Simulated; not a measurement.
# How NaLiH2O2 (model structure) absorbs and reflects light

Aim: the dielectric function of NaLiH2O2 (model structure), and the optical constants that follow from it. The structure is a model built here, which may or may not match a known phase. It was built so: 1 of the 2 Na atoms of the cell replaced by Li in the Cmcm structure of NaHO.

Method: DFT, PBE, plane-wave PAW, default files, scalar-relativistic, independent-particle optical response without local fields.

## Step 1: Starting point

It takes space group Amm2 (No. 38, orthorhombic). Conventional cell: a = 3.135 Å, b = 3.150 Å, c = 10.194 Å, α = 90.00°, β = 90.00°, γ = 90.00°. Nearest to Na lie 5 O at 2.13 to 2.24 Å and 6 H at 2.53 to 2.60 Å. Nearest to O lie 1 H at 0.90 Å and 1 Na at 2.13 Å and 4 Li at 2.24 Å. O has 1 H at 0.90 Å and 1 Li at 2.13 Å and 4 Na at 2.24 Å nearest. Li has 5 O at 2.13 to 2.24 Å nearest. Nearest to H lie 3 O at 0.90 to 2.36 Å and 2 H at 1.79 Å and 4 Na at 2.53 Å. H has 3 O at 0.90 to 2.36 Å and 2 H at 1.79 Å and 4 Li at 2.53 Å and 2 Na at 2.60 Å nearest. 1 of the 2 Na atoms of the cell replaced by Li in the Cmcm structure of NaHO. Farther neighbours and most contacts between anions are not listed.

As a file:

```cif
data_structure
_symmetry_space_group_name_H-M 'P 1'
_symmetry_Int_Tables_number 1
_cell_length_a 5.3346
_cell_length_b 5.3346
_cell_length_c 3.1351
_cell_angle_alpha 90.000
_cell_angle_beta 90.000
_cell_angle_gamma 145.660
_cell_volume 50.33
loop_
_atom_site_label
_atom_site_type_symbol
_atom_site_fract_x
_atom_site_fract_y
_atom_site_fract_z
_atom_site_occupancy
Na1 Na 0.33931 0.66069 0.75000 1
O2 O 0.13047 0.86953 0.75000 1
O3 O 0.86953 0.13047 0.25000 1
Li4 Li 0.66069 0.33931 0.25000 1
H5 H 0.95804 0.04196 0.25000 1
H6 H 0.04196 0.95804 0.75000 1
```

## Step 2: Relaxation

The structure was built or cut out here, so it is relaxed before any spectrum is computed.

This step: DFT, PBE, plane-wave PAW, default files, scalar-relativistic, relaxation.

The input, input.yaml:

```yaml
crystal:
  lattice:
    - [1.57478258, -5.09682299, 0.0]
    - [1.57478258, 5.09682299, 0.0]
    - [0.0, 0.0, 3.13512645]
  atoms:
    - { symbol: Na, position: [0.339311, 0.660689, 0.75] }
    - { symbol: O, position: [0.13047435, 0.86952565, 0.75] }
    - { symbol: O, position: [0.86952565, 0.13047435, 0.25] }
    - { symbol: Li, position: [0.660689, 0.339311, 0.25] }
    - { symbol: H, position: [0.95804366, 0.04195634, 0.25] }
    - { symbol: H, position: [0.04195634, 0.95804366, 0.75] }
kpoints:
  mp_grid: { grid: [7, 7, 7] }
scf:
  occupations: { method: fermi_dirac, width: 0.05 }
hamiltonian:
  xc: pbe
  pseudopotentials: { kind: paw }
output:
  forces: true
  stress: true
relax:
  f_tol: 0.02
  max_steps: 50
  cell: {}
```

On the command line:

```console
$ dft run input.yaml --threads 2 --pin off --max-ram 5120MiB --backend cpu --events-out ev --progress --plain --runs-dir out
```

Numbers of over 12 decimals in the logs are rounded to 6 here.

What it wrote:

```text
Engine: dft, x86_64-unknown-linux-gnu
Pseudopotentials: kind: paw
Pseudopotential: Na, paw, valence charge 9, recommended cutoff 420 eV (normal), Na.paw
Pseudopotential: O, paw, valence charge 6, recommended cutoff 420 eV (normal), O.paw
Pseudopotential: Li, paw, valence charge 3, recommended cutoff 420 eV (normal), Li.paw
Pseudopotential: H, paw, valence charge 1, recommended cutoff 420 eV (normal), H.paw
Functional definition: PBE
  parameter kappa = 0.804
  parameter beta = 0.066725
  exchange = pbe_x(kappa = kappa, mu = beta*pi^2/3)
  correlation = pbe_c(beta = beta)
Crystal: 6 atoms, lattice volume = 50.327 Å³
Basis set: ecut = 420 eV, 995 PW (Γ), exchange–correlation on 72×72×48 points (8 copies of the dense FFT grid, shifted against one another)
Bands: 19, of which v1, the nominal top of the filled ones, is band 13 counted from 1 (12 counted from 0)
Symmetry: 4 space group operations
Space group: Amm2 (ITA 38), of the structure as read, at distance tolerance 3.7e-5 Å
k-points: 64 of 343 (time reversal used)
Non-local potential: Na, projectors of the file, l = 0: 3, l = 1: 2, l = 2: 1
Non-local potential: O, projectors of the file, l = 0: 2, l = 1: 2, l = 2: 1
Non-local potential: Li, projectors of the file, l = 0: 3, l = 1: 2, l = 2: 1
Non-local potential: H, projectors of the file, l = 0: 2, l = 1: 1
PAW form: soft (Blöchl's): semilocal exchange-correlation on the pseudo side does not see the compensation charge
PAW one-centre angular grid: Na, 110 points (default); XC on 64 Gauss nodes
PAW one-centre angular grid: O, 110 points (default); XC on 64 Gauss nodes
PAW one-centre angular grid: Li, 110 points (default); XC on 64 Gauss nodes
PAW one-centre angular grid: H, 110 points (default); XC on 64 Gauss nodes
Initial density: superposition of atomic densities (neutral atoms: chi_scale 0, normalization atom), corrected by the library's trained network
Initial wavefunctions: pseudopotential atomic-orbital guess
Functional: x = pbe(κ = 0.804, μ = 0.219515), c = pbe(β = 0.066725)
SCF iter   1: F=—  HF=-2860.484969 eV  |F-HF|=—  |Δ(HF+E_count)|=         —  Δρ=2.67e-3  dr2=4.54e-3  ethr=1.77e-3  ⟨swp⟩=6.0  Hψ=6072  notcnv=0  defer=14
preconditioner: auto → none  [insulator: Δε(μ)=3.849 eV  Ē_g=20.494 eV  σ=0.050 eV  W_gap=1.00  n_scr=12 (ndim 8)  ℏωp=24.6 eV  f_vac=0.051  D(μ)=0.00/eV (n_scr^D=0)  ε∞_Penn≈2.4]
SCF iter   2: F=—  HF=-2860.483407 eV  |F-HF|=—  |Δ(HF+E_count)|=   1.56e-3  Δρ=2.22e-3  dr2=1.53e-3  ethr=1.75e-5  ⟨swp⟩=2.0  Hψ=2349  notcnv=0  defer=75
SCF iter   3: F=—  HF=-2860.482851 eV  |F-HF|=—  |Δ(HF+E_count)|=   5.56e-4  Δρ=7.40e-4  dr2=1.90e-4  ethr=5.87e-6  ⟨swp⟩=2.0  Hψ=1569  notcnv=0  defer=75
SCF iter   4: F=—  HF=-2860.482756 eV  |F-HF|=—  |Δ(HF+E_count)|=   9.47e-5  Δρ=2.49e-4  dr2=2.47e-5  ethr=7.32e-7  ⟨swp⟩=2.1  Hψ=1513  notcnv=0  defer=75
SCF iter   5: F=—  HF=-2860.482924 eV  |F-HF|=—  |Δ(HF+E_count)|=   1.67e-4  Δρ=8.25e-5  dr2=1.90e-6  ethr=9.50e-8  ⟨swp⟩=2.0  Hψ=1877  notcnv=0  defer=75
SCF iter   6: F=—  HF=-2860.482924 eV  |F-HF|=—  |Δ(HF+E_count)|=   4.01e-7  Δρ=3.25e-5  dr2=2.23e-7  ethr=7.32e-9  ⟨swp⟩=2.2  Hψ=1623  notcnv=0  defer=75
SCF iter   7: F=-2860.482924 eV  HF=-2860.482924 eV  |F-HF|=1.53e-8  |Δ(HF+E_count)|=   1.74e-7  Δρ=7.04e-6  dr2=1.08e-8  ethr=3.85e-10  ⟨swp⟩=5.0  Hψ=3825  notcnv=0
SCF 1 converged in 7 iterations: F = -2860.482924 eV  dr2 = 1.08e-8
  greatest PAW one-centre occupation: 1.000 electrons in one spin orbital (limit 2), on the Li atom at site 3 (counted from 0), in its partial waves of l = 0
relax step   1: F+E_penalty+E_count = -2860.48292443 eV  Δ(F+E_penalty+E_count) = +0.000e0 eV  max|allowed force component| = 4.113e0 eV/Å  Δτ_max = 0.0000 Å  P = +13.760 GPa  Ω = 50.327 Å³  (7 SCF iters, dr2 threshold 1.00e-7 eV, accepted)
Crystal: 6 atoms, lattice volume = 54.309 Å³
Basis set: ecut = 420 eV, 1071 PW (Γ), exchange–correlation on 72×72×48 points (8 copies of the dense FFT grid, shifted against one another)
Initial density: handed on by an earlier stage of this run
Initial wavefunctions: those handed on with the density
iter 1 solved again at ethr=4.27e-4 eV; its pass at ethr=3.10e-3 eV (dr2=1.11e-1 eV) is discarded
SCF iter   1: F=—  HF=-2860.828901 eV  |F-HF|=—  |Δ(HF+E_count)|=         —  Δρ=1.99e-2  dr2=1.09e-1  ethr=4.27e-4  ⟨swp⟩=1.5  Hψ=7169  notcnv=0
preconditioner: auto → none  [insulator: Δε(μ)=3.439 eV  Ē_g=19.821 eV  σ=0.050 eV  W_gap=1.00  n_scr=14 (ndim 8)  ℏωp=23.6 eV  f_vac=0.082  D(μ)=0.00/eV (n_scr^D=0)  ε∞_Penn≈2.4]
SCF iter   2: F=—  HF=-2860.810655 eV  |F-HF|=—  |Δ(HF+E_count)|=   1.82e-2  Δρ=8.94e-3  dr2=1.67e-2  ethr=4.20e-4  ⟨swp⟩=2.0  Hψ=2030  notcnv=0
SCF iter   3: F=—  HF=-2860.810766 eV  |F-HF|=—  |Δ(HF+E_count)|=   1.11e-4  Δρ=4.36e-3  dr2=4.40e-3  ethr=6.44e-5  ⟨swp⟩=2.0  Hψ=2028  notcnv=0
SCF iter   4: F=—  HF=-2860.811342 eV  |F-HF|=—  |Δ(HF+E_count)|=   5.76e-4  Δρ=1.25e-3  dr2=3.73e-4  ethr=1.69e-5  ⟨swp⟩=2.0  Hψ=1817  notcnv=0
SCF iter   5: F=—  HF=-2860.811822 eV  |F-HF|=—  |Δ(HF+E_count)|=   4.80e-4  Δρ=1.83e-4  dr2=1.03e-5  ethr=1.43e-6  ⟨swp⟩=2.5  Hψ=1829  notcnv=0
SCF iter   6: F=—  HF=-2860.811826 eV  |F-HF|=—  |Δ(HF+E_count)|=   4.87e-6  Δρ=1.13e-4  dr2=5.17e-6  ethr=3.97e-8  ⟨swp⟩=2.0  Hψ=1728  notcnv=0
SCF iter   7: F=-2860.811826 eV  HF=-2860.811826 eV  |F-HF|=4.72e-8  |Δ(HF+E_count)|=   5.54e-7  Δρ=2.76e-5  dr2=2.64e-7  ethr=2.31e-9  ⟨swp⟩=3.0  Hψ=4562  notcnv=0
SCF 2 converged in 7 iterations: F = -2860.811826 eV  dr2 = 2.64e-7
relax step   2: F+E_penalty+E_count = -2860.81182596 eV  Δ(F+E_penalty+E_count) = -3.289e-1 eV  max|allowed force component| = 9.356e-1 eV/Å  Δτ_max = 0.0785 Å  P = +3.913 GPa  Ω = 54.309 Å³  energy of the carried Pulay correction = -1.499e-2 eV  (7 SCF iters, dr2 threshold 6.00e-7 eV, accepted)
Crystal: 6 atoms, lattice volume = 56.217 Å³
Basis set: ecut = 420 eV, 1117 PW (Γ), exchange–correlation on 72×72×48 points (8 copies of the dense FFT grid, shifted against one another)
iter 1 solved again at ethr=5.88e-5 eV; its pass at ethr=3.10e-3 eV (dr2=1.53e-2 eV) is discarded
SCF iter   1: F=—  HF=-2860.844894 eV  |F-HF|=—  |Δ(HF+E_count)|=         —  Δρ=7.24e-3  dr2=1.51e-2  ethr=5.88e-5  ⟨swp⟩=1.5  Hψ=6883  notcnv=0
preconditioner: auto → none  [insulator: Δε(μ)=3.313 eV  Ē_g=19.640 eV  σ=0.050 eV  W_gap=1.00  n_scr=14 (ndim 8)  ℏωp=23.2 eV  f_vac=0.079  D(μ)=0.00/eV (n_scr^D=0)  ε∞_Penn≈2.4]
SCF iter   2: F=—  HF=-2860.843002 eV  |F-HF|=—  |Δ(HF+E_count)|=   1.89e-3  Δρ=3.84e-3  dr2=3.87e-3  ethr=5.80e-5  ⟨swp⟩=2.0  Hψ=2069  notcnv=0
[...]
[... from here on, the SCF cycles and remarks between the steps are left out ...]
relax step   4: F+E_penalty+E_count = -2860.84753839 eV  Δ(F+E_penalty+E_count) = -4.547e-3 eV  max|allowed force component| = 1.521e-1 eV/Å  Δτ_max = 0.0215 Å  P = -0.229 GPa  Ω = 57.033 Å³  energy of the carried Pulay correction = -2.461e-2 eV  (6 SCF iters, dr2 threshold 6.00e-7 eV, accepted)
relax step   5: F+E_penalty+E_count = -2860.84966023 eV  Δ(F+E_penalty+E_count) = -2.122e-3 eV  max|allowed force component| = 6.890e-2 eV/Å  Δτ_max = 0.0148 Å  P = -0.182 GPa  Ω = 57.019 Å³  energy of the carried Pulay correction = -2.456e-2 eV  (5 SCF iters, dr2 threshold 6.00e-7 eV, accepted)
relax step   6: F+E_penalty+E_count = -2860.85035846 eV  Δ(F+E_penalty+E_count) = -6.982e-4 eV  max|allowed force component| = 8.013e-3 eV/Å  Δτ_max = 0.0057 Å  P = -0.032 GPa  Ω = 56.870 Å³  energy of the carried Pulay correction = -2.405e-2 eV  (5 SCF iters, dr2 threshold 5.71e-7 eV, accepted)
relax step   7: F+E_penalty+E_count = -2860.85041989 eV  Δ(F+E_penalty+E_count) = -6.142e-5 eV  max|allowed force component| = 2.628e-3 eV/Å  Δτ_max = 0.0007 Å  P = +0.005 GPa  Ω = 56.853 Å³  energy of the carried Pulay correction = -2.399e-2 eV  (5 SCF iters, dr2 threshold 1.21e-8 eV, accepted)
relax step   8: F+E_penalty+E_count = -2860.89270440 eV  Δ(F+E_penalty+E_count) = -4.228e-2 eV  max|allowed force component| = 8.299e-3 eV/Å  Δτ_max = 0.0000 Å  P = +1.021 GPa  Ω = 56.853 Å³  stress off target by 1.03e0 GPa  SCF on the basis re-selected at this cell (its energy is not comparable with the rows above)  (8 SCF iters)
relax step   9: F+E_penalty+E_count = -2860.89355330 eV  Δ(F+E_penalty+E_count) = -8.489e-4 eV  max|allowed force component| = 5.250e-2 eV/Å  Δτ_max = 0.0336 Å  P = +0.296 GPa  Ω = 58.483 Å³  energy of the carried Pulay correction = -5.536e-3 eV  (6 SCF iters, dr2 threshold 6.00e-7 eV, accepted)
relax step  10: F+E_penalty+E_count = -2860.89208947 eV  Δ(F+E_penalty+E_count) = +1.464e-3 eV  max|allowed force component| = 1.632e-2 eV/Å  Δτ_max = 0.0133 Å  P = +0.017 GPa  Ω = 59.059 Å³  energy of the carried Pulay correction = -7.650e-3 eV  (5 SCF iters, dr2 threshold 6.00e-7 eV, accepted)
relax step  11: F+E_penalty+E_count = -2860.89184082 eV  Δ(F+E_penalty+E_count) = +2.487e-4 eV  max|allowed force component| = 4.152e-3 eV/Å  Δτ_max = 0.0036 Å  P = -0.006 GPa  Ω = 59.137 Å³  energy of the carried Pulay correction = -7.923e-3 eV  (6 SCF iters, dr2 threshold 1.05e-8 eV, accepted)
relax step  12: F+E_penalty+E_count = -2860.90081606 eV  Δ(F+E_penalty+E_count) = -8.975e-3 eV  max|allowed force component| = 6.508e-3 eV/Å  Δτ_max = 0.0000 Å  P = +0.075 GPa  Ω = 59.137 Å³  stress off target by 1.75e-1 GPa  SCF on the basis re-selected at this cell (its energy is not comparable with the rows above)  (8 SCF iters)
relax step  13: F+E_penalty+E_count = -2860.89995733 eV  Δ(F+E_penalty+E_count) = +8.587e-4 eV  max|allowed force component| = 1.553e-2 eV/Å  Δτ_max = 0.0138 Å  P = -0.003 GPa  Ω = 59.549 Å³  energy of the carried Pulay correction = -1.156e-3 eV  (7 SCF iters, dr2 threshold 7.67e-8 eV, accepted)
relax step  14: F+E_penalty+E_count = -2860.89974377 eV  Δ(F+E_penalty+E_count) = +2.136e-4 eV  max|allowed force component| = 4.083e-3 eV/Å  Δτ_max = 0.0026 Å  P = -0.016 GPa  Ω = 59.632 Å³  energy of the carried Pulay correction = -1.389e-3 eV  (8 SCF iters, accepted)
iter 1 solved again at ethr=7.63e-8 eV; its pass at ethr=3.10e-3 eV (dr2=1.99e-5 eV) is discarded
SCF iter   1: F=—  HF=-2860.900127 eV  |F-HF|=—  |Δ(HF+E_count)|=         —  Δρ=2.24e-4  dr2=1.18e-6  ethr=7.63e-8  ⟨swp⟩=3.4  Hψ=8781  notcnv=0
preconditioner: auto → none  [insulator: Δε(μ)=3.073 eV  Ē_g=19.468 eV  σ=0.050 eV  W_gap=1.00  n_scr=14 (ndim 8)  ℏωp=22.6 eV  f_vac=0.088  D(μ)=0.00/eV (n_scr^D=0)  ε∞_Penn≈2.3]
SCF iter   2: F=—  HF=-2860.900918 eV  |F-HF|=—  |Δ(HF+E_count)|=   7.90e-4  Δρ=1.13e-4  dr2=5.47e-7  ethr=4.56e-9  ⟨swp⟩=2.5  Hψ=2078  notcnv=0
SCF iter   3: F=—  HF=-2860.901096 eV  |F-HF|=—  |Δ(HF+E_count)|=   1.78e-4  Δρ=5.54e-5  dr2=1.21e-7  ethr=2.10e-9  ⟨swp⟩=2.0  Hψ=1623  notcnv=0
SCF iter   4: F=—  HF=-2860.901150 eV  |F-HF|=—  |Δ(HF+E_count)|=   5.42e-5  Δρ=5.31e-6  dr2=8.25e-9  ethr=4.64e-10  ⟨swp⟩=2.1  Hψ=1730  notcnv=0
SCF iter   5: F=—  HF=-2860.901151 eV  |F-HF|=—  |Δ(HF+E_count)|=   2.26e-7  Δρ=2.05e-6  dr2=8.61e-10  ethr=3.17e-11  ⟨swp⟩=2.5  Hψ=1858  notcnv=0
SCF iter   6: F=—  HF=-2860.901151 eV  |F-HF|=—  |Δ(HF+E_count)|=   4.13e-8  Δρ=8.83e-7  dr2=3.35e-10  ethr=3.31e-12  ⟨swp⟩=2.7  Hψ=1987  notcnv=0
SCF iter   7: F=-2860.901151 eV  HF=-2860.901151 eV  |F-HF|=1.60e-10  |Δ(HF+E_count)|=   2.12e-9  Δρ=2.62e-7  dr2=2.92e-11  ethr=1.00e-12  ⟨swp⟩=3.0  Hψ=4396  notcnv=0
SCF 15 converged in 7 iterations: F = -2860.901151 eV  dr2 = 2.92e-11
relax step  15: F+E_penalty+E_count = -2860.90115063 eV  Δ(F+E_penalty+E_count) = -1.407e-3 eV  max|allowed force component| = 4.482e-3 eV/Å  Δτ_max = 0.0000 Å  P = -0.012 GPa  Ω = 59.632 Å³  stress off target by 3.60e-2 GPa  SCF on the basis re-selected at this cell (its energy is not comparable with the rows above)  (7 SCF iters)
basis re-selected at this cell: Δ(F+E_penalty+E_count) = -1.407e-3 eV, ΔP = +0.004 GPa vs the last step (what re-selecting the basis moved, of the pressure what is left beyond the Pulay correction that the steps carried, after the strain that the cell walked since its last selection, with what the two solves' SCF thresholds leave and, on support functions, any second-order correction that the steps lacked; it is no m [...]
SCF converged after 7 iterations
Free energy (F): -2860.901151 eV
Harris-Foulkes:  -2860.901151 eV  (|F-HF|=1.60e-10)
Internal energy: -2860.901151 eV  (E = F + TS)
E sigma→0 (E₀):  -2860.901151 eV
Fermi energy:    2.924188 eV
--- Per-component energies (eV) ---
  E_band       = -370.109779
  E_kinetic    = 522.859223
  E_local      = -2425.949840  (includes V_loc(G=0)·N_el)
  E_nonlocal   = 181.945529
  E_hartree    = 876.783717
  E_xc         = -216.608937
  E_vxc        = -277.047509  (∫ρ·V_xc dr)
  E_paw        = -601.751471  (= ΣΔE_a)
  E_vpaw       = -125.486957  (= ΣTr[D̂ρ^β])
  E_aug_tail   = 0.002235  (compensation charges beyond the density's cutoff)
  E_ewald      = -1198.181607
  E_smearing   = -0.000000  (= −TS)
  E_closure    = -0.000000  (closes the sum)
  Σ components = -2860.901151   (vs F -2860.901151, Δ=0.00e0)
--- Forces (eV/Å), atoms counted from 1 ---
  atom   1  Na     0.00000000    -0.00017109    -0.00000000
  atom   2  O      0.00000000     0.00373070    -0.00000000
  atom   3  O      0.00000000    -0.00448681    -0.00000000
  atom   4  Li     0.00000000     0.00031505    -0.00000000
  atom   5  H     -0.00000000     0.00350806    -0.00000000
  atom   6  H      0.00000000    -0.00292586    -0.00000000
  max |Σ_I F_I| component: 3.00e-5 eV/Å
--- Stress (GPa, compression-positive) ---
       -0.033935       0.000000      -0.000000
        0.000000       0.034517      -0.000000
       -0.000000      -0.000000      -0.036003
  P = ⅓ Tr σ = -0.0118 GPa (-0.118 kbar)
--- Relaxed structure (12 steps of the walk, 12 accepted, 3 SCFs on fresh bases) ---
  F+E_penalty+E_count = -2860.90115063 eV   max|allowed force component| = 4.482e-3 eV/Å   (the final SCF, on the basis selected at the relaxed cell)
  cell:  # Å, volume = 59.6316 Å³
    - [1.640094, -5.556668, -3.7844849521340284e-17]
    - [1.640094, 5.556668, 3.7844849521340284e-17]
    - [0, 2.3278891372804725e-17, 3.271624]
  atoms:
    - { symbol: Na, position: [0.336676, 0.663324, 0.750000] }
    - { symbol: O, position: [0.137048, 0.862952, 0.750000] }
    - { symbol: O, position: [0.856312, 0.143688, 0.25] }
    - { symbol: Li, position: [0.676441, 0.323559, 0.25] }
    - { symbol: H, position: [0.943588, 0.056412, 0.25] }
    - { symbol: H, position: [0.049934, 0.950066, 0.750000] }
```

It took 21 s on 2 threads of Intel Xeon 6975P-C (Granite Rapids), shared host; peak memory 0.48 GiB; 41 s of CPU time.

Step by step:

| step | energy less that of the first step (eV) | largest force component (eV/Å) | pressure (GPa) | volume (Å³) |
| --- | --- | --- | --- | --- |
| 1 | 0.0000 | 4.1132 | 13.76 | 50.33 |
| 2 | -0.3289 | 0.9356 | 3.91 | 54.31 |
| 3 | -0.3601 | 0.1674 | 0.71 | 56.22 |
| 4 | -0.3646 | 0.1521 | -0.23 | 57.03 |
| 5 | -0.3667 | 0.0689 | -0.18 | 57.02 |
| 6 | -0.3674 | 0.0080 | -0.03 | 56.87 |
| 7 | -0.3675 | 0.0026 | 0.01 | 56.85 |
| 8* | -0.4098 | 0.0083 | 1.02 | 56.85 |
| 9 | -0.4106 | 0.0525 | 0.30 | 58.48 |
| 10 | -0.4092 | 0.0163 | 0.02 | 59.06 |
| 11 | -0.4089 | 0.0042 | -0.01 | 59.14 |
| 12* | -0.4179 | 0.0065 | 0.07 | 59.14 |
| 13 | -0.4170 | 0.0155 | 0.00 | 59.55 |
| 14 | -0.4168 | 0.0041 | -0.02 | 59.63 |
| 15* | -0.4182 | 0.0045 | -0.01 | 59.63 |

Relaxation steps marked * repeat the geometry before them on a plane-wave basis chosen anew for their cell, so energy and pressure can jump there.

Forces are held to the 4 operations that the run works with; a distortion that breaks them can't arise in this run.

| conventional cell, symmetrised | before | after | change |
| --- | --- | --- | --- |
| a (Å) | 3.135 | 3.272 | +4.4 % |
| b (Å) | 3.150 | 3.280 | +4.1 % |
| c (Å) | 10.194 | 11.113 | +9.0 % |
| volume (Å³/atom) | 8.39 | 9.94 | +18.5 % |

The atoms that moved most (Å, as changes of fractional coordinates times the final cell):

| atom | dx | dy | dz | length |
| --- | --- | --- | --- | --- |
| Li4 | 0.000 | -0.175 | 0.000 | 0.175 |
| H5 | 0.000 | 0.161 | 0.000 | 0.161 |
| O3 | 0.000 | 0.147 | 0.000 | 0.147 |
| H6 | 0.000 | -0.089 | 0.000 | 0.089 |
| O2 | 0.000 | -0.073 | 0.000 | 0.073 |
| Na1 | 0.000 | 0.029 | 0.000 | 0.029 |

Final coordinates:

```xyz
6
Lattice="1.6401 -5.5567 0.0000 1.6401 5.5567 0.0000 0.0000 0.0000 3.2716" Properties=species:S:1:pos:R:3 pbc="T T T"
Na    1.6401    1.8151    2.4537
O     1.6401    4.0336    2.4537
O     1.6401   -3.9598    0.8179
Li    1.6401   -1.9609    0.8179
H     1.6401   -4.9297    0.8179
H     1.6401    5.0017    2.4537
```

The relaxation ends with a largest force component of 0.0045 eV/Å and a pressure of -0.01 GPa.

(Part 1 of 3 ends here.)

[Logs are printed without paths, hosts, clocks, repeated set-up lines and the standing remarks that a program may print on its own settings, such as how far it seeks lower states.]

[Hosts, paths, dates, database ids (printed as entryN), source tags and the programs' standing remarks are cut or masked in the printed files.]
